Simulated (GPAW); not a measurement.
## NiSn (P6_3/mmc): the Sn K absorption edge

What does one-electron theory with a core hole give for the Sn K edge of NiSn (P6_3/mmc)?

Program: GPAW 26.7.0. Level of theory: X-ray absorption from dipole matrix elements to empty bands, plane-wave PAW revPBE. Results are calculated unless marked as measured.

### 1. Set-up

It takes space group P6_3/mmc (No. 194, hexagonal). The conventional cell has a = 4.048 Å, b = 4.048 Å, c = 5.123 Å, α = 90.00°, β = 90.00°, γ = 120.00°. Sn has 6 Ni at 2.67 Å nearest. Nearest to Ni lie 2 Ni at 2.56 Å and 6 Sn at 2.67 Å. Farther neighbours are not listed.

Coordinates:

```cif
data_structure
_symmetry_space_group_name_H-M 'P 1'
_symmetry_Int_Tables_number 1
_cell_length_a 4.0480
_cell_length_b 4.0480
_cell_length_c 5.1230
_cell_angle_alpha 90.000
_cell_angle_beta 90.000
_cell_angle_gamma 120.000
_cell_volume 72.70
loop_
_atom_site_label
_atom_site_type_symbol
_atom_site_fract_x
_atom_site_fract_y
_atom_site_fract_z
_atom_site_occupancy
Sn1 Sn 0.66667 0.33333 0.75000 1
Sn2 Sn 0.33333 0.66667 0.25000 1
Ni3 Ni 0.00000 0.00000 0.50000 1
Ni4 Ni 0.00000 0.00000 0.00000 1
```

### 2. Ground state of the crystal

The ground state comes first: it tells whether the system has a gap, which decides how the excited electron is treated.

Contents of scf.py:

```python
import numpy as np
from ase import Atoms
from ase.parallel import parprint, paropen
from gpaw import GPAW, PW, FermiDirac, Mixer, MixerDif, setup_paths
from gpaw.test import gen
setup_paths.insert(0, '.')
gen('Sn', name='nch1s', xcname='revPBE', corehole=(1, 0, 0), write_xml=True)
from gpaw.mpi import world
world.barrier()

atoms = Atoms('Sn2Ni2',
    cell=[[4.048, 0, 0],
     [-2.024, 3.50567083, 0],
     [0, 0, 5.123]],
    scaled_positions=[[0.66666667, 0.33333333, 0.75],
     [0.33333333, 0.66666667, 0.25],
     [0, 0, 0.5],
     [0, 0, 0]],
    magmoms=[0.0, 0.0, 2.0, 2.0],
    pbc=True)
atoms.calc = calc = GPAW(legacy_gpaw=True, mode=PW(430), xc='revPBE', setups={0: 'nch1s'},
    kpts={'size': (7, 7, 5), 'gamma': True}, occupations=FermiDirac(0.05),
    charge=0, mixer=MixerDif(0.05, 8, 50), maxiter=150,
    convergence={'density': 0.0001}, txt='scf.txt')
energy = atoms.get_potential_energy() + calc.get_reference_energy()
ef = calc.get_fermi_level()
out = dict(energy=energy, fermi=ef, forces=atoms.get_forces().tolist(), magmoms=atoms.get_magnetic_moments().tolist())
parprint(f'all-electron energy {energy:.4f} eV, Fermi level {ef:.4f} eV')
ev = np.array([[calc.get_eigenvalues(k, s) for k in range(len(calc.get_ibz_k_points()))] for s in range(calc.get_number_of_spins())])
out['homo'], out['lumo'], out['counts'] = ev[ev < ef].max(), ev[ev > ef].min(), sorted(set((ev < ef).sum((0, 2)).tolist()))
out['filled'] = (ev[:, 0] < ef).sum(1).tolist()
import json
with paropen('out.json', 'w') as f:
    json.dump(out, f)
```

The run is started by

```
> OMP_NUM_THREADS=1 mpirun -n 4 gpaw python scf.py
```

Numbers of over 12 decimals in the logs are rounded to 6 here.

The log of the run:

```text
Input parameters:
  convergence: {density: 0.0001}
  kpts: {gamma: True,
         size: (7, 7, 5)}
  maxiter: 150
  mixer: {backend: pulay,
          beta: 0.05,
          method: difference,
          nmaxold: 8,
          weight: 50}
  mode: {ecut: 430.0,
         name: pw}
  occupations: {fixmagmom: False,
                name: fermi-dirac,
                width: 0.05}
  setups: {0: nch1s}
  xc: revPBE

Initialize ...

[... PAW data sets ...]

Reference energy: -418778.123188  # eV

Spin-polarized calculation.
Initial magnetic moment: 4.000000

[... convergence settings ...]
Symmetries present (total): 2
  [... symmetry matrices ...]

245 k-points: 7 x 7 x 5 Monkhorst-Pack grid
72 k-points in the irreducible part of the Brillouin zone
       k-points in crystal coordinates                weights
   0:     0.00000000    0.00000000    0.00000000          1/245
   1:     0.00000000    0.00000000    0.20000000          2/245
   2:     0.00000000    0.00000000    0.40000000          2/245
   3:     0.00000000    0.14285714   -0.40000000          2/245
   4:     0.00000000    0.14285714   -0.20000000          2/245
   5:     0.00000000    0.14285714    0.00000000          2/245
   6:     0.00000000    0.14285714    0.20000000          2/245
   7:     0.00000000    0.14285714    0.40000000          2/245
   8:     0.00000000    0.28571429   -0.40000000          2/245
   9:     0.00000000    0.28571429   -0.20000000          2/245
          ...
  71:     0.42857143    0.42857143    0.40000000          4/245

Wave functions: Plane wave expansion
  Cutoff energy: 430.000 eV
  Number of coefficients (min, max): 1433, 1484
  Pulay-stress correction: 0.000000 eV/Ang^3 (de/decut=0.000000)
  Using FFTW library
  Wavefunction extrapolation:
    Improved wavefunction reuse through dual PAW basis

Occupation numbers: Fermi-Dirac:
  width: 0.0500  # eV

Eigensolver
   Davidson(niter=2)

Densities:
  Coarse grid: 20*20*25 grid
  Fine grid: 40*40*50 grid
  Total Charge: 0.000000

Density mixing:
  Method: difference
  Backend: pulay
  Linear mixing parameter: 0.05
  old densities: 8
  Width of damping distribution: 1.1
  Damping of long wavelength oscillations: 50

[... Hamiltonian set-up ...]
Number of atoms: 4
Number of atomic orbitals: 42
Number of bands in calculation: 42
Number of valence electrons: 60
Bands to converge: occupied

... initialized

Initializing position-dependent things.

Density initialized from atomic densities
Creating initial wave functions:
  42 bands from LCAO basis set

             Sn

       NiSn

       Ni

Atomic positions and initial magnetic moments

Positions:
   0 Sn     2.024000    1.168557    3.842250    ( 0.0000,  0.0000,  0.0000)
   1 Sn    -0.000000    2.337114    1.280750    ( 0.0000,  0.0000,  0.0000)
   2 Ni     0.000000    0.000000    2.561500    ( 0.0000,  0.0000,  2.0000)
   3 Ni     0.000000    0.000000    0.000000    ( 0.0000,  0.0000,  2.0000)

Unit cell:
           periodic     x           y           z      points  spacing
  1. axis:    yes    4.048000    0.000000    0.000000    20     0.1753
  2. axis:    yes   -2.024000    3.505671    0.000000    20     0.1753
  3. axis:    yes    0.000000    0.000000    5.123000    25     0.2049

  Lengths:   4.048000   4.048000   5.123000
  Angles:   90.000000  90.000000 120.000000

Effective grid spacing dv^(1/3) = 0.1937

iter:   1   -23.374309                   +4.0055
iter:   2   -23.135067   -0.85  -1.44    +1.5785
iter:   3   -22.390915   -1.11  -1.52    +0.2932
iter:   4   -24.092143   -1.19  -1.63    +0.2684
iter:   5   -22.540813   -1.09  -1.51    +0.1565
iter:   6   -22.920157   -2.26  -1.78    +0.1175
iter:   7   -22.183706   -1.48  -1.66    +0.0381
iter:   8   -22.078004   -3.21  -2.13    +0.0414
iter:   9   -22.095985   -4.08  -2.69    +0.0295
iter:  10   -22.070817c  -3.47  -2.44    +0.0124
iter:  11   -22.070417c  -4.25  -3.13    +0.0084
iter:  12   -22.070362c  -6.05  -3.83    +0.0012
iter:  13   -22.070315c  -5.43  -3.73    +0.0006
iter:  14   -22.070283c  -6.63  -4.41c   +0.0002
iter:  15   -22.070287c  -6.97  -4.76c   +0.0001
iter:  16   -22.070282c  -7.49c -4.44c   +0.0000

Converged after 16 iterations.

Dipole moment: (0.000000, -0.000000, 0.000000) |e|*Ang

Total magnetic moment: (0.000000, 0.000000, 0.000028)
Local magnetic moments:
   0 Sn ( 0.000000,  0.000000,  0.000000)
   1 Sn ( 0.000000,  0.000000,  0.000000)
   2 Ni ( 0.000000,  0.000000,  0.000014)
   3 Ni ( 0.000000,  0.000000,  0.000014)

Energy contributions relative to reference atoms: (reference = -418778.123188)

Kinetic:        +22.640206
Potential:      -17.383061
External:        +0.000000
XC:             -27.636100
Entropy (-ST):   -0.025693
Local:           +0.321519
SIC:             +0.000000
--------------------------
Free energy:    -22.083128
Extrapolated:   -22.070282

Spin contamination: 0.000004 electrons
Showing only first 2 kpts
                      Up                     Down
 Kpt  Band  Eigenvalues  Occupancy  Eigenvalues  Occupancy
  0    28      8.28013    0.00008      8.28015    0.00008
  0    29      9.88439    0.00000      9.88439    0.00000
  0    30      9.88440    0.00000      9.88439    0.00000
  0    31     11.54493    0.00000     11.54494    0.00000

  1    28      8.35692    0.00002      8.35694    0.00002
  1    29     10.23198    0.00000     10.23198    0.00000
  1    30     10.23199    0.00000     10.23199    0.00000
  1    31     11.56175    0.00000     11.56176    0.00000

Fermi level: 7.80597

No gap
No difference between direct/indirect transitions

Forces in eV/Ang:
  0 Sn    0.00000   -0.00001    0.00009
  1 Sn    0.00000    0.00001   -0.00009
  2 Ni    0.00000   -0.00000   -0.00000
  3 Ni    0.00000    0.00000    0.00000
Scalar-relativistic atomic revPBE calculation for Sn (Tin, Z=50)
Core hole in 1s state (1s occupation: 2.0)
750 radial gridpoints.
|------------------------------------------------|
|------------------------------------------------|
[... the atom generator's iteration count ...]

Energy contributions:
-------------------------
Kinetic:    +6441.137047
XC:          -164.965038
Potential: -12450.686109
-------------------------
Total:      -6174.514099

state      eigenvalue         ekin         rmax
-----------------------------------------------
1s^2.0 : -1065.022760  1356.119214        0.019
2s^2.0 :  -160.837614   281.818803        0.106
2p^6.0 :  -144.499579   267.116004        0.085
3s^2.0 :   -31.039964    80.293651        0.308
3p^6.0 :   -25.682214    74.430971        0.301
3d^10.0:   -17.397194    67.597129        0.251
4s^2.0 :    -4.917313    21.390483        0.746
4p^6.0 :    -3.296972    18.106176        0.789
4d^10.0:    -0.949097    11.974441        0.887
5s^2.0 :    -0.384741     2.715826        2.018
5p^2.0 :    -0.133850     1.413242        2.566
-----------------------------------------------
(units: Bohr and Hartree)

Generating PAW setup
Kinetic energy of the core from tauc = 6494.635599405009
Cutoffs:
rc(s)=2.270
rc(p)=2.400
rc(d)=2.240
rc(vbar)=2.250
rc(comp)=2.260
rc(nct)=2.400

Kinetic energy of the core states: 6313.134505
Charge: 0.0
Core electrons: 36.0
Valence electrons: 14.0
Pseudo-core charge: 0.321775
Shape function alpha=1.958
Pseudo-electron charge 6.776349
state    eigenvalue         norm
--------------------------------
5s(2) :    -0.384741     1.145948
*s    :     0.615259
5p(2) :    -0.133850     1.022673
*p    :     0.866150
4d(10):    -0.949097     0.211733
*d    :     0.050903
--------------------------------

Diagonalizing with gridspacing h=0.050

state   all-electron     PAW
-------------------------------
5s:      -0.384741    -0.385255
5p:      -0.133850    -0.134461
4d:      -0.949097    -0.950003
*f:                    0.061506
-------------------------------
all-electron energy -418800.1935 eV, Fermi level 7.8060 eV
```

Run time: 39 s. Hardware: 4 MPI ranks of Arm Neoverse V2, shared host; peak memory 0.29 GiB; 2.6 min of CPU time.

The mesh shows no gap, so the system is treated as a metal and the core electron is put at the Fermi level (neutral cell).

### 3. Spectrum without a core hole, Sn atom 1

This cheap baseline ignores the attraction of the hole: it shows the absorber's empty states as they are in the ground state. The data set with a hole of occupation 0 only carries the core orbital.

The absorber has 6 Ni at 2.67 Å (6-fold, site symmetry -6m2).

Contents of xas.py:

```python
import numpy as np
from ase import Atoms
from ase.parallel import parprint, paropen
from gpaw import GPAW, PW, FermiDirac, Mixer, MixerDif, setup_paths
from gpaw.test import gen
setup_paths.insert(0, '.')
gen('Sn', name='nch1s', xcname='revPBE', corehole=(1, 0, 0), write_xml=True)
from gpaw.mpi import world
world.barrier()

atoms = Atoms('Sn2Ni2',
    cell=[[4.048, 0, 0],
     [-2.024, 3.50567083, 0],
     [0, 0, 5.123]],
    scaled_positions=[[0.66666667, 0.33333333, 0.75],
     [0.33333333, 0.66666667, 0.25],
     [0, 0, 0.5],
     [0, 0, 0]],
    magmoms=[0.0, 0.0, 2.0, 2.0],
    pbc=True)
atoms.calc = calc = GPAW(legacy_gpaw=True, mode=PW(430), xc='revPBE', setups={0: 'nch1s'},
    kpts={'size': (10, 10, 7), 'gamma': True}, occupations=FermiDirac(0.1),
    charge=0, mixer=MixerDif(0.05, 8, 50), maxiter=150,
    convergence={'density': 0.0001}, txt='scf.txt')
energy = atoms.get_potential_energy() + calc.get_reference_energy()
ef = calc.get_fermi_level()
out = dict(energy=energy, fermi=ef, forces=atoms.get_forces().tolist(), magmoms=atoms.get_magnetic_moments().tolist())
parprint(f'all-electron energy {energy:.4f} eV, Fermi level {ef:.4f} eV')
ev = np.array([[calc.get_eigenvalues(k, s) for k in range(len(calc.get_ibz_k_points()))] for s in range(calc.get_number_of_spins())])
out['homo'], out['lumo'], out['counts'] = ev[ev < ef].max(), ev[ev > ef].min(), sorted(set((ev < ef).sum((0, 2)).tolist()))
out['filled'] = (ev[:, 0] < ef).sum(1).tolist()

from ase.units import Ha
from gpaw.xas import dipole_matrix_elements
nb = int(calc.get_number_of_electrons() / 2) + 56
top, nb = nb, nb + 8 + nb // 12
nscf = calc.fixed_density(kpts={'size': (7, 7, 5), 'gamma': True}, nbands=nb,
    convergence={'bands': top, 'eigenstates': 1e-5}, maxiter=60, txt='nscf.txt')
cell = atoms.cell.array
ops = [cell.T @ U.T @ np.linalg.inv(cell.T) for U in nscf.wfs.kd.symmetry.op_scc]
E = np.arange(-25, 34, 0.1)
fwhm = np.interp(E, [4, 25], [8.49, 8.49])
Y, X, zero, highest = 0, 0, 1e9, 1e9
for spin in range(nscf.get_number_of_spins()):
    wfs = nscf.wfs
    A = dipole_matrix_elements(wfs.setups[0])
    eps = np.zeros((wfs.kd.nibzkpts, nb))
    d = np.zeros((3, A.shape[1], wfs.kd.nibzkpts, nb), complex)
    for kpt in wfs.kpt_u:
        if kpt.s == spin and 0 in kpt.P_ani:
            eps[kpt.k] = kpt.eps_n * Ha
            d[:, :, kpt.k] = (kpt.weight * wfs.nspins / 2) ** 0.5 * np.inner(A, kpt.P_ani[0])
    world.sum(eps)
    world.sum(d)
    T = np.einsum('amkn,bmkn->abkn', d, d.conj()).real
    T = sum(np.einsum('ai,ijkn,bj->abkn', R, T, R) for R in ops) / len(ops)
    empty = eps > ef
    zero, highest = min(zero, eps[empty].min()), min(highest, eps[:, top - 1].min())
    lines = [(eps, T, empty)] if spin == 0 else lines + [(eps, T, empty)]
for eps, T, empty in lines:
    f = np.einsum('aakn->akn', T).reshape(3, -1)
    x = eps.ravel() - zero
    w = np.interp(x, E, fwhm) / 2.35482
    g = np.exp(-0.5 * ((E[:, None] - x) / w) ** 2) / (w * (2 * np.pi) ** 0.5)
    Y = Y + (f * empty.ravel()) @ g.T
    X = X + (f * ~empty.ravel()) @ g.T
out.update(E=E.round(2).tolist(), xas=Y.tolist(), xes=X.tolist(), zero=zero, valid=highest - zero, nk=len(eps), nb=nb)
for i in range(0, len(E), 10):
    parprint(f'{E[i]:7.2f}', *(f'{v:10.3e}' for v in Y[:, i]))
import json
with paropen('out.json', 'w') as f:
    json.dump(out, f)
```

The run is started by

```
> OMP_NUM_THREADS=1 mpirun -n 4 gpaw python xas.py
```

The log of the run:

```text
Input parameters:
  convergence: {density: 0.0001}
  kpts: {gamma: True,
         size: (10, 10, 7)}
  maxiter: 150
  mixer: {backend: pulay,
          beta: 0.05,
          method: difference,
          nmaxold: 8,
          weight: 50}
  mode: {ecut: 430.0,
         name: pw}
  occupations: {fixmagmom: False,
                name: fermi-dirac,
                width: 0.1}
  setups: {0: nch1s}
  xc: revPBE

[...]
5s:      -0.384741    -0.385255
5p:      -0.133850    -0.134461
4d:      -0.949097    -0.950003
*f:                    0.061506
-------------------------------
all-electron energy -418800.2063 eV, Fermi level 7.8040 eV
 -25.00  5.947e-20  5.947e-20  7.067e-20
 -24.00  4.065e-19  4.066e-19  4.817e-19
 -23.00  2.578e-18  2.578e-18  3.046e-18
 -22.00  1.517e-17  1.517e-17  1.787e-17
[...]
32.00  2.986e-08  2.986e-08  2.537e-08
  33.00  2.979e-08  2.979e-08  2.618e-08
[key lines of the parts left out:]
Converged after 14 iterations.
Dipole moment: (-0.000000, 0.000000, -0.000000) |e|*Ang
Free energy:    -22.120054
Fermi level: 7.80403
```

Elapsed: 2.3 min, on 4 MPI ranks; peak memory 0.6 GiB.

The Sn K spectrum, Sn atom 1, no core hole (energy from the lowest empty level; intensity scaled to a mean of 1 over the first 20 eV; polarised curves are means over the symmetry-equivalent atoms):

| E (eV) | isotropic | ε ⊥ c | ε ∥ c |
| --- | --- | --- | --- |
| -2.0 | 0.30 | 0.28 | 0.34 |
| -1.4 | 0.36 | 0.33 | 0.42 |
| -0.8 | 0.43 | 0.40 | 0.50 |
| -0.2 | 0.51 | 0.47 | 0.59 |
| 0.4 | 0.58 | 0.54 | 0.68 |
| 1.0 | 0.66 | 0.61 | 0.76 |
| 1.6 | 0.73 | 0.67 | 0.85 |
| 2.2 | 0.80 | 0.74 | 0.92 |
| 2.8 | 0.86 | 0.80 | 0.99 |
| 3.4 | 0.92 | 0.85 | 1.04 |
| 4.0 | 0.96 | 0.90 | 1.08 |
| 4.6 | 1.00 | 0.95 | 1.11 |
| 5.2 | 1.03 | 0.98 | 1.12 |
| 5.8 | 1.04 | 1.01 | 1.11 |
| 6.4 | 1.06 | 1.03 | 1.10 |
| 7.0 | 1.06 | 1.05 | 1.08 |
| 7.6 | 1.06 | 1.07 | 1.05 |
| 8.2 | 1.06 | 1.08 | 1.02 |
| 8.8 | 1.06 | 1.09 | 0.99 |
| 9.4 | 1.06 | 1.10 | 0.97 |
| 10.0 | 1.06 | 1.11 | 0.95 |
| 10.6 | 1.06 | 1.12 | 0.94 |
| 11.2 | 1.06 | 1.12 | 0.94 |
| 11.8 | 1.07 | 1.13 | 0.94 |
| 12.4 | 1.07 | 1.13 | 0.95 |
| 13.0 | 1.08 | 1.13 | 0.97 |
| 13.6 | 1.08 | 1.13 | 0.99 |
| 14.2 | 1.08 | 1.12 | 1.01 |
| 14.8 | 1.08 | 1.11 | 1.03 |
| 15.4 | 1.08 | 1.10 | 1.05 |
| 16.0 | 1.08 | 1.08 | 1.07 |
| 16.6 | 1.07 | 1.06 | 1.08 |
| 17.2 | 1.06 | 1.04 | 1.10 |
| 17.8 | 1.05 | 1.02 | 1.10 |
| 18.4 | 1.04 | 1.00 | 1.10 |
| 19.0 | 1.02 | 0.98 | 1.10 |
| 19.6 | 1.01 | 0.97 | 1.10 |
| 20.2 | 1.00 | 0.95 | 1.09 |
| 20.8 | 0.98 | 0.94 | 1.08 |
| 21.4 | 0.97 | 0.92 | 1.07 |
| 22.0 | 0.96 | 0.92 | 1.05 |
| 22.6 | 0.95 | 0.91 | 1.03 |
| 23.2 | 0.94 | 0.90 | 1.01 |
| 23.8 | 0.93 | 0.90 | 0.98 |
| 24.4 | 0.91 | 0.89 | 0.95 |
| 25.0 | 0.90 | 0.89 | 0.92 |
| 25.6 | 0.89 | 0.89 | 0.89 |
| 26.2 | 0.88 | 0.89 | 0.86 |
| 26.8 | 0.87 | 0.88 | 0.83 |
| 27.4 | 0.86 | 0.88 | 0.80 |
| 28.0 | 0.85 | 0.88 | 0.78 |
| 28.6 | 0.84 | 0.88 | 0.76 |
| 29.2 | 0.84 | 0.88 | 0.75 |
| 29.8 | 0.83 | 0.88 | 0.74 |
| 30.4 | 0.83 | 0.88 | 0.74 |
| 31.0 | 0.83 | 0.88 | 0.74 |
| 31.6 | 0.83 | 0.88 | 0.74 |

Main maxima below 30 eV (height): 14.8 eV (1.08). A K edge sees empty p states on the absorber.

The same matrix elements for filled bands give the Sn K emission of Sn atom 1 (ground-state approximation; energy from the lowest empty level, largest value 1):

```csv
E (eV),emission
-24.00,0.00
-23.25,0.00
-22.50,0.00
-21.75,0.00
-21.00,0.00
-20.25,0.00
-19.50,0.00
-18.75,0.00
-18.00,0.00
-17.25,0.00
-16.50,0.00
-15.75,0.01
-15.00,0.01
-14.25,0.02
-13.50,0.03
-12.75,0.05
-12.00,0.07
-11.25,0.11
-10.50,0.15
-9.75,0.21
-9.00,0.28
-8.25,0.37
-7.50,0.48
-6.75,0.59
-6.00,0.70
-5.25,0.81
-4.50,0.90
-3.75,0.96
-3.00,1.00
-2.25,0.99
-1.50,0.96
-0.75,0.89
0.00,0.79
0.75,0.68
1.50,0.57
2.25,0.45
3.00,0.35
```

Emission maxima: -2.6 eV (1.00).

### 4. Reference energy of the supercell

The photon energy needs a difference of total energies, so the cell and mesh of the coming hole run are first run without a hole.

scf.py: that of step 2 with these lines changed.

```diff
@@ -10,14 +10,22 @@
 
-atoms = Atoms('Sn2Ni2',
-    cell=[[4.048, 0, 0],
-     [-2.024, 3.50567083, 0],
-     [0, 0, 5.123]],
-    scaled_positions=[[0.66666667, 0.33333333, 0.75],
-     [0.33333333, 0.66666667, 0.25],
-     [0, 0, 0.5],
-     [0, 0, 0]],
-    magmoms=[0.0, 0.0, 2.0, 2.0],
+atoms = Atoms('Sn6Ni6',
+    cell=[[2.024, 3.50567083, -5.123],
+     [2.024, -3.50567083, -5.123],
+     [-4.048, 0, -5.123]],
+    scaled_positions=[[0.08333333, 0.75, 0.41666667],
+     [0.41666667, 0.08333333, 0.75],
+     [0.75, 0.41666667, 0.08333333],
+     [0.25, 0.58333333, 0.91666667],
+     [0.58333333, 0.91666667, 0.25],
+     [0.91666667, 0.25, 0.58333333],
+     [0.83333333, 0.83333333, 0.83333333],
+     [0.16666667, 0.16666667, 0.16666667],
+     [0.5, 0.5, 0.5],
+     [0, 0, 0],
+     [0.33333333, 0.33333333, 0.33333333],
+     [0.66666667, 0.66666667, 0.66666667]],
+    magmoms=[0.0, 0.0, 0.0, 0.0, 0.0, 0.0, 2.0, 2.0, 2.0, 2.0, 2.0, 2.0],
     pbc=True)
 atoms.calc = calc = GPAW(legacy_gpaw=True, mode=PW(430), xc='revPBE', setups={0: 'nch1s'},
-    kpts={'size': (7, 7, 5), 'gamma': True}, occupations=FermiDirac(0.05),
+    kpts={'size': (5, 5, 5), 'gamma': True}, occupations=FermiDirac(0.1),
     charge=0, mixer=MixerDif(0.05, 8, 50), maxiter=150,
```

The run is started by

```
> OMP_NUM_THREADS=1 mpirun -n 4 gpaw python scf.py
```

The log of the run:

```text
Input parameters:
  convergence: {density: 0.0001}
  kpts: {gamma: True,
         size: (5, 5, 5)}
  maxiter: 150
  mixer: {backend: pulay,
          beta: 0.05,
          method: difference,
          nmaxold: 8,
          weight: 50}
  mode: {ecut: 430.0,
         name: pw}
  occupations: {fixmagmom: False,
                name: fermi-dirac,
                width: 0.1}
  setups: {0: nch1s}
  xc: revPBE

[...]
*s    :     0.615259
5p(2) :    -0.133850     1.022673
*p    :     0.866150
4d(10):    -0.949097     0.211733
*d    :     0.050903
--------------------------------

Diagonalizing with gridspacing h=0.050

state   all-electron     PAW
-------------------------------
5s:      -0.384741    -0.385255
5p:      -0.133850    -0.134461
4d:      -0.949097    -0.950003
*f:                    0.061506
-------------------------------
all-electron energy -1256400.6404 eV, Fermi level 7.8096 eV
[key lines of the parts left out:]
Converged after 15 iterations.
Dipole moment: (-0.000000, 0.000000, -0.000001) |e|*Ang
Free energy:    -66.375873
Fermi level: 7.80960
```

It took 6.8 min on 4 MPI ranks; peak memory 0.8 GiB; 27 min of CPU time.

Reference energy: -1256400.640 eV with the cores included.

(Part 1 of 3 ends here.)

[Banner, clock and machine lines of the logs are left out without a mark of their own.]

[Logs are printed without paths, hosts, clocks, repeated set-up lines and the standing remarks that a program may print on its own settings, such as how far it seeks lower states.]

[Hosts, paths, dates, database ids (printed as entryN), source tags and the programs' standing remarks are cut or masked in the printed files.]

[Lists of maxima count a maximum above −3 eV only where it reaches 4 % of the highest in the window and stands out from its surroundings by 2 % of it (1.5 % where it reaches 55 %); shoulders and weaker maxima are passed over, and of the rest the first, up to two pre-edge ones and the few strongest are named.]
